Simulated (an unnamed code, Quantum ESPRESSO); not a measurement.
## TmMg (Pm-3m): what goes wrong in a phonon run

Wanted: the program's answer to mistakes in the inputs for TmMg (Pm-3m).

Program: Quantum ESPRESSO 7.5. Level of theory: DFT PBEsol, scalar-relativistic, plane waves, PseudoDojo norm-conserving, 4f in core pseudopotentials. Results are calculated unless marked as measured.

### Step 1. The structure

Symmetry: Pm-3m, No. 221, cubic system. The conventional cell has a = 3.688 Å, b = 3.688 Å, c = 3.688 Å, α = 90.00°, β = 90.00°, γ = 90.00°. Nearest to Tm lie 8 Mg at 3.19 Å. Mg has 8 Tm at 3.19 Å nearest. Farther neighbours are not listed.

Coordinates:

```
CELL_PARAMETERS angstrom
3.68780 0.00000 0.00000
0.00000 3.68780 0.00000
0.00000 0.00000 3.68780
ATOMIC_POSITIONS crystal
Tm 0.50000 0.50000 0.50000
Mg 0.00000 0.00000 0.00000
```

### Step 2. Self-consistent run for the response

The response is built on this ground state, so it is converged far tighter than an energy would need. Occupations are smeared.

Contents of scf.in:

```
&control
   calculation = 'scf'
   prefix = 'x'
   outdir = './tmp'
   pseudo_dir = './pseudo'
   tprnfor = .true.
   tstress = .true.
/
&system
   ibrav = 1
   celldm(1) = 6.96892826
   nat = 2
   ntyp = 2
   ecutwfc = 76.0
   input_dft = 'pbesol'
   occupations = 'smearing'
   smearing = 'mv'
   degauss = 0.02
/
&electrons
   conv_thr = 1.0d-12
   mixing_beta = 0.7
   electron_maxstep = 100
/
ATOMIC_SPECIES
 Tm    168.9342  Tm.upf
 Mg     24.3050  Mg.upf
ATOMIC_POSITIONS crystal
 Tm     0.500000000   0.500000000   0.500000000
 Mg     0.000000000   0.000000000   0.000000000
K_POINTS automatic
 8 8 8 0 0 0
```

Started as:

```
> OMP_NUM_THREADS=1 mpirun -n 4 pw.x -nk 4 -in scf.in > scf.out
```

The log of the run:

```text
[banners, grids, parts of the stress and lines that vanish by symmetry left out]
Program PWSCF v.7.5
     IMPORTANT: XC functional enforced from input :
     Exchange-correlation= PBESOL
                           (   1   4  10   8   0   0   0)
[...]
kinetic-energy cutoff     =      76.0000  Ry
     charge density cutoff     =     304.0000  Ry
     scf convergence threshold =      1.0E-12
[...]
Exchange-correlation= PBESOL
                           (   1   4  10   8   0   0   0)
[...]
48 Sym. Ops., with inversion, found
[...]
number of k points=    35  Marzari-Vanderbilt smearing, width (Ry)=  0.0200
[...]
End of self-consistent calculation
[...]
the Fermi energy is     8.5543 ev
!    total energy              =    -210.12197811 Ry
[...]
convergence has been achieved in   9 iterations
[...]
atom    1 type  1   force =     0.00000000    0.00000000    0.00000000
     atom    2 type  2   force =     0.00000000    0.00000000    0.00000000
     Total force =     0.000000     Total SCF correction =     0.000000
[...]
total   stress  (Ry/bohr**3)                   (kbar)     P=       -0.23
[...]
XML data file, charge density, pseudopotentials, collected wavefunctions

   JOB DONE.
```

Run time: 8.3 s. Hardware: 4 MPI ranks of Arm Neoverse V1, shared host; 33 s of CPU time.

Read from the output:

```
volume per atom   : 25.08 Å³
pressure          : -0.02300 GPa
gap on the k-mesh : 0 eV
```

The cell stands at -0.023 GPa, close enough for phonons.

### Step 3. Zone-centre response

At q = 0 one unit cell holds all displacements; symmetry groups them into irreducible representations that are solved one by one. With smeared occupations no response to a homogeneous field can be asked.

Contents of ph.in:

```
phonons
&inputph
   prefix = 'x'
   outdir = './tmp'
   fildyn = 'g.dyn'
   tr2_ph = 1.0d-18
   alpha_mix(1) = 0.4
   nmix_ph = 8
/
0.000000000000 0.000000000000 0.000000000000
```

Started as:

```
> OMP_NUM_THREADS=1 mpirun -n 4 ph.x -nk 4 -in ph.in > ph.out
```

The log of the run:

```text
[banners, grids, parts of the stress and lines that vanish by symmetry left out]
[banner, memory and clock lines left out]
Program PHONON v.7.5

     ./tmp/x.save/

     IMPORTANT: XC functional enforced from input :
     Exchange-correlation= PBESOL
                           (   1   4  10   8   0   0   0)
     Any further DFT definition will be discarded
     Please, verify this is what you really want

     G-vector sticks info

     Reading collected, re-writing distributed wavefunctions in ./tmp/

     Number and degeneracy of irreps per q-point
       N         xq(1)         xq(2)         xq(3)   N irreps
       1   0.000000000   0.000000000   0.000000000       2
        3   3

     Calculation of q =    0.0000000   0.0000000   0.0000000

     phonons

     bravais-lattice index     =            1
     lattice parameter (alat)  =       6.9689  a.u.
     unit-cell volume          =     338.4527 (a.u.)^3
     number of atoms/cell      =            2
     number of atomic types    =            2
     kinetic-energy cut-off    =      76.0000  Ry
     charge density cut-off    =     304.0000  Ry
     convergence threshold     =      1.0E-18
     beta                      =       0.4000
     number of iterations used =            8
     Exchange-correlation= PBESOL
                           (   1   4  10   8   0   0   0)

     celldm(1)=    6.96893  celldm(2)=    0.00000  celldm(3)=    0.00000
     celldm(4)=    0.00000  celldm(5)=    0.00000  celldm(6)=    0.00000

     crystal axes: (cart. coord. in units of alat)
               a(1) = (  1.0000  0.0000  0.0000 )
               a(2) = (  0.0000  1.0000  0.0000 )
               a(3) = (  0.0000  0.0000  1.0000 )

     reciprocal axes: (cart. coord. in units 2 pi/alat)
               b(1) = (  1.0000  0.0000  0.0000 )
               b(2) = (  0.0000  1.0000  0.0000 )
               b(3) = (  0.0000  0.0000  1.0000 )

     Atoms inside the unit cell:

     Cartesian axes

     site n.  atom      mass           positions (alat units)
        1  Tm    168.9342   tau(    1) = (    0.50000    0.50000    0.50000  )
        2  Mg     24.3050   tau(    2) = (    0.00000    0.00000    0.00000  )

     Computing dynamical matrix for
                    q = (   0.0000000   0.0000000   0.0000000 )

     49 Sym.Ops. (with q -> -q+G )

     G cutoff =  373.9778  (  30215 G-vectors)     FFT grid: ( 40, 40, 40)

     number of k points=    35  Marzari-Vanderbilt smearing, width (Ry)=  0.0200
                       cart. coord. in units 2pi/alat
        k(    1) = (   0.0000000   0.0000000   0.0000000), wk =   0.0039062
        k(    2) = (   0.0000000   0.0000000   0.1250000), wk =   0.0234375
        k(    3) = (   0.0000000   0.0000000   0.2500000), wk =   0.0234375
        [... further k-points left out ...]

     PseudoPot. # 1 for Tm read from file:
     ./pseudo/Tm.upf
     Pseudo is Norm-conserving + core correction, Zval = 11.0
     Using radial grid of 1946 points,  7 beta functions with:
                l(1) =   0
                l(2) =   0
                l(3) =   1
                l(4) =   1
                l(5) =   2
                l(6) =   2
                l(7) =   3

     PseudoPot. # 2 for Mg read from file:
     ./pseudo/Mg.upf
     Pseudo is Norm-conserving, Zval = 10.0
     Using radial grid of 1510 points,  4 beta functions with:
                l(1) =   0
                l(2) =   0
                l(3) =   1
                l(4) =   1

     Mode symmetry, O_h (m-3m)  point group:

     Atomic displacements:
     There are    2 irreducible representations

     Representation     1      3 modes -  To be done

     Representation     2      3 modes -  To be done

     Alpha used in Ewald sum =   2.8000

     Representation #   1 modes #   1   2   3

     Self-consistent Calculation
      iter #   1   av.it.:   6.6
      thresh= 1.000E-02 alpha_mix =  0.400 |ddv_scf|^2 =  2.395E-06
      iter #   2   av.it.:  10.7
      thresh= 1.547E-04 alpha_mix =  0.400 |ddv_scf|^2 =  2.520E-07
      iter #   3   av.it.:  11.0
      thresh= 5.020E-05 alpha_mix =  0.400 |ddv_scf|^2 =  1.421E-08
      iter #   4   av.it.:  11.7
      thresh= 1.192E-05 alpha_mix =  0.400 |ddv_scf|^2 =  3.613E-10
      iter #   5   av.it.:  12.0
      thresh= 1.901E-06 alpha_mix =  0.400 |ddv_scf|^2 =  1.074E-11
      iter #   6   av.it.:  11.2
      thresh= 3.276E-07 alpha_mix =  0.400 |ddv_scf|^2 =  1.118E-12
      iter #   7   av.it.:  11.8
      thresh= 1.057E-07 alpha_mix =  0.400 |ddv_scf|^2 =  3.872E-15
      iter #   8   av.it.:  12.1
      thresh= 6.223E-09 alpha_mix =  0.400 |ddv_scf|^2 =  2.171E-17
      iter #   9   av.it.:  12.0
      thresh= 4.659E-10 alpha_mix =  0.400 |ddv_scf|^2 =  1.478E-18
      iter #  10   av.it.:  11.6
      thresh= 1.216E-10 alpha_mix =  0.400 |ddv_scf|^2 =  5.720E-21

     End of self-consistent calculation

     Convergence has been achieved

     Representation #   2 modes #   4   5   6

     Self-consistent Calculation
      iter #   1   av.it.:   5.8
      thresh= 1.000E-02 alpha_mix =  0.400 |ddv_scf|^2 =  1.001E-06
      iter #   2   av.it.:  10.7
      thresh= 1.001E-04 alpha_mix =  0.400 |ddv_scf|^2 =  4.216E-08
      iter #   3   av.it.:  10.6
      thresh= 2.053E-05 alpha_mix =  0.400 |ddv_scf|^2 =  1.599E-09
      iter #   4   av.it.:  11.8
      thresh= 3.999E-06 alpha_mix =  0.400 |ddv_scf|^2 =  2.993E-11
      iter #   5   av.it.:  12.0
      thresh= 5.471E-07 alpha_mix =  0.400 |ddv_scf|^2 =  7.287E-13
      iter #   6   av.it.:  11.6
      thresh= 8.536E-08 alpha_mix =  0.400 |ddv_scf|^2 =  1.404E-13
      iter #   7   av.it.:  11.8
      thresh= 3.747E-08 alpha_mix =  0.400 |ddv_scf|^2 =  1.413E-15
      iter #   8   av.it.:  11.9
      thresh= 3.759E-09 alpha_mix =  0.400 |ddv_scf|^2 =  1.121E-17
      iter #   9   av.it.:  11.4
      thresh= 3.348E-10 alpha_mix =  0.400 |ddv_scf|^2 =  2.354E-18
      iter #  10   av.it.:  11.6
      thresh= 1.534E-10 alpha_mix =  0.400 |ddv_scf|^2 =  5.117E-21

     End of self-consistent calculation

     Convergence has been achieved

     Number of q in the star =    1
     List of q in the star:
          1   0.000000000   0.000000000   0.000000000

     Diagonalizing the dynamical matrix

     q = (    0.000000000   0.000000000   0.000000000 )

 **************************************************************************
     freq (    1) =       0.542737 [THz] =      18.103774 [cm-1]
     freq (    2) =       0.542737 [THz] =      18.103774 [cm-1]
     freq (    3) =       0.542737 [THz] =      18.103774 [cm-1]
     freq (    4) =       7.079063 [THz] =     236.132126 [cm-1]
     freq (    5) =       7.079063 [THz] =     236.132126 [cm-1]
     freq (    6) =       7.079063 [THz] =     236.132126 [cm-1]
 **************************************************************************

     Mode symmetry, O_h (m-3m)  point group:

     freq (   1-   3) =         18.1  [cm-1]   --> T_1u G_15  G_4- I
     freq (   4-   6) =        236.1  [cm-1]   --> T_1u G_15  G_4- I
```

It took 2 min on 4 MPI ranks.

Read from the output:

```yaml
largest_acoustic_frequency_at_the_zone_centre_before_the_sum_rule: 18.1 cm⁻¹
highest_optical_zone_centre_mode_no_lo_to_term: 236.1 cm⁻¹
lowest_optical_zone_centre_mode: 236.1 cm⁻¹
```

The acoustic modes at Γ come out as far as 18.1 cm⁻¹ from zero, where they should vanish, a sizeable error of basis and grid or of the response kernel of this functional.

### Step 4. Self-consistent run for the response: Gamma-only wave functions

A fault is put into the input on purpose.

scf.in, as its differences from that of step 2:

```diff
@@ -20,5 +20,5 @@
 &electrons
-   conv_thr = 1.0d-12
+   conv_thr = 1.0d-10
    mixing_beta = 0.7
-   electron_maxstep = 100
+   electron_maxstep = 60
 /
@@ -30,3 +30,2 @@
  Mg     0.000000000   0.000000000   0.000000000
-K_POINTS automatic
- 8 8 8 0 0 0
+K_POINTS gamma
```

Started as:

```
> OMP_NUM_THREADS=1 mpirun -n 4 pw.x -nk 1 -in scf.in > scf.out
```

The log of the run:

```text
[banners, grids, parts of the stress and lines that vanish by symmetry left out]
[banner, memory and clock lines left out]
Program PWSCF v.7.5

[...]
Exchange-correlation= PBESOL
                           (   1   4  10   8   0   0   0)
[...]
kinetic-energy cutoff     =      76.0000  Ry
     charge density cutoff     =     304.0000  Ry
     scf convergence threshold =      1.0E-10
[...]
Exchange-correlation= PBESOL
                           (   1   4  10   8   0   0   0)
[...]
48 Sym. Ops., with inversion, found
[...]
number of k points=     1  Marzari-Vanderbilt smearing, width (Ry)=  0.0200
[...]
End of self-consistent calculation
[...]
the Fermi energy is     9.1255 ev
!    total energy              =    -210.28326188 Ry
[...]
convergence has been achieved in   9 iterations
[...]
atom    1 type  1   force =     0.00000000    0.00000000    0.00000000
     atom    2 type  2   force =     0.00000000    0.00000000    0.00000000
     Total force =     0.000000     Total SCF correction =     0.000003
[...]
total   stress  (Ry/bohr**3)                   (kbar)     P=     -171.79
[...]
XML data file, charge density, pseudopotentials, collected wavefunctions
```

It took 0.88 s on 4 MPI ranks.

The program raised no error, yet the settings are not those of a careful run.

The fault: Gamma-only wave functions; the pressure is -17.18 GPa against -0.02300 GPa in the sound run.

ph.x needs complex wavefunctions on a k mesh.

### Step 5. Response at one wavevector: Gamma-only wave functions

The response is run on the faulty ground state of the step before.

Contents of ph.in:

```
phonons
&inputph
   prefix = 'x'
   outdir = './tmp'
   fildyn = 'b.dyn'
   tr2_ph = 1.0d-18
   alpha_mix(1) = 0.4
   nmix_ph = 8
   niter_ph = 50
/
0.500000000262 0.000000000000 0.000000000000
```

Started as:

```
> OMP_NUM_THREADS=1 mpirun -n 4 ph.x -nk 1 -in ph.in > ph.out
```

The log of the run:

```text
[banner, memory and clock lines left out]
Program PHONON v.7.5

     ./tmp/x.save/

     IMPORTANT: XC functional enforced from input :
     Exchange-correlation= PBESOL
                           (   1   4  10   8   0   0   0)
     Any further DFT definition will be discarded
     Please, verify this is what you really want

     Reading collected, re-writing distributed wavefunctions in ./tmp/

 %%%%%%%%%%%%%%%%%%%%%%%%%%%%%%%%%%%%%%%%%%%%%%%%%%%%%%%%%%%%%%%%%%%%%%%%%%%%%%
     Error in routine phq_readin (1):
     cannot start from pw.x data file using Gamma-point tricks
 %%%%%%%%%%%%%%%%%%%%%%%%%%%%%%%%%%%%%%%%%%%%%%%%%%%%%%%%%%%%%%%%%%%%%%%%%%%%%%

     stopping ...
```

It took 0.63 s on 4 MPI ranks.

The program refused the input: “Error in routine phq_readin (1): cannot start from pw.x data file using Gamma-point tricks”.

The fault: Gamma-only wave functions.

ph.x needs complex wavefunctions on a k mesh.

### Step 6. Self-consistent run for the response: a smearing far too narrow for the mesh

scf.in, as its differences from that of step 4:

```diff
@@ -17,3 +17,3 @@
    smearing = 'mv'
-   degauss = 0.02
+   degauss = 5.0d-04
 /
@@ -30,2 +30,3 @@
  Mg     0.000000000   0.000000000   0.000000000
-K_POINTS gamma
+K_POINTS automatic
+ 8 8 8 0 0 0
```

Started as:

```
> OMP_NUM_THREADS=1 mpirun -n 4 pw.x -nk 4 -in scf.in > scf.out
```

The log of the run:

```text
[banners, grids, parts of the stress and lines that vanish by symmetry left out]
[banner, memory and clock lines left out]
Program PWSCF v.7.5

[...]
Exchange-correlation= PBESOL
                           (   1   4  10   8   0   0   0)
[...]
kinetic-energy cutoff     =      76.0000  Ry
     charge density cutoff     =     304.0000  Ry
     scf convergence threshold =      1.0E-10
[...]
Exchange-correlation= PBESOL
                           (   1   4  10   8   0   0   0)
[...]
48 Sym. Ops., with inversion, found
[...]
number of k points=    35  Marzari-Vanderbilt smearing, width (Ry)=  0.0005
[...]
End of self-consistent calculation
[...]
the Fermi energy is     8.4647 ev
!    total energy              =    -210.12233696 Ry
[...]
convergence has been achieved in   8 iterations
[...]
atom    1 type  1   force =     0.00000000    0.00000000    0.00000000
     atom    2 type  2   force =     0.00000000    0.00000000    0.00000000
     Total force =     0.000000     Total SCF correction =     0.000000
[...]
total   stress  (Ry/bohr**3)                   (kbar)     P=       -1.31
[...]
XML data file, charge density, pseudopotentials, collected wavefunctions
```

Elapsed: 7.6 s, on 4 MPI ranks; 30 s of CPU time.

The program raised no error, yet the settings are not those of a careful run.

The fault: a smearing far too narrow for the mesh; the pressure is -0.131 GPa against -0.02300 GPa in the sound run.

With so few points the Fermi surface is sampled by chance; width and mesh have to be chosen together.

(Continued in part 2 of 2.)

[Host names and launcher messages were left out of these logs when they were recorded.]

[Logs are printed without paths, hosts, clocks, repeated set-up lines and the standing remarks that a program may print on its own settings, such as how far it seeks lower states.]

[Hosts, paths, dates, database ids (printed as entryN), source tags and the programs' standing remarks are cut or masked in the printed files.]
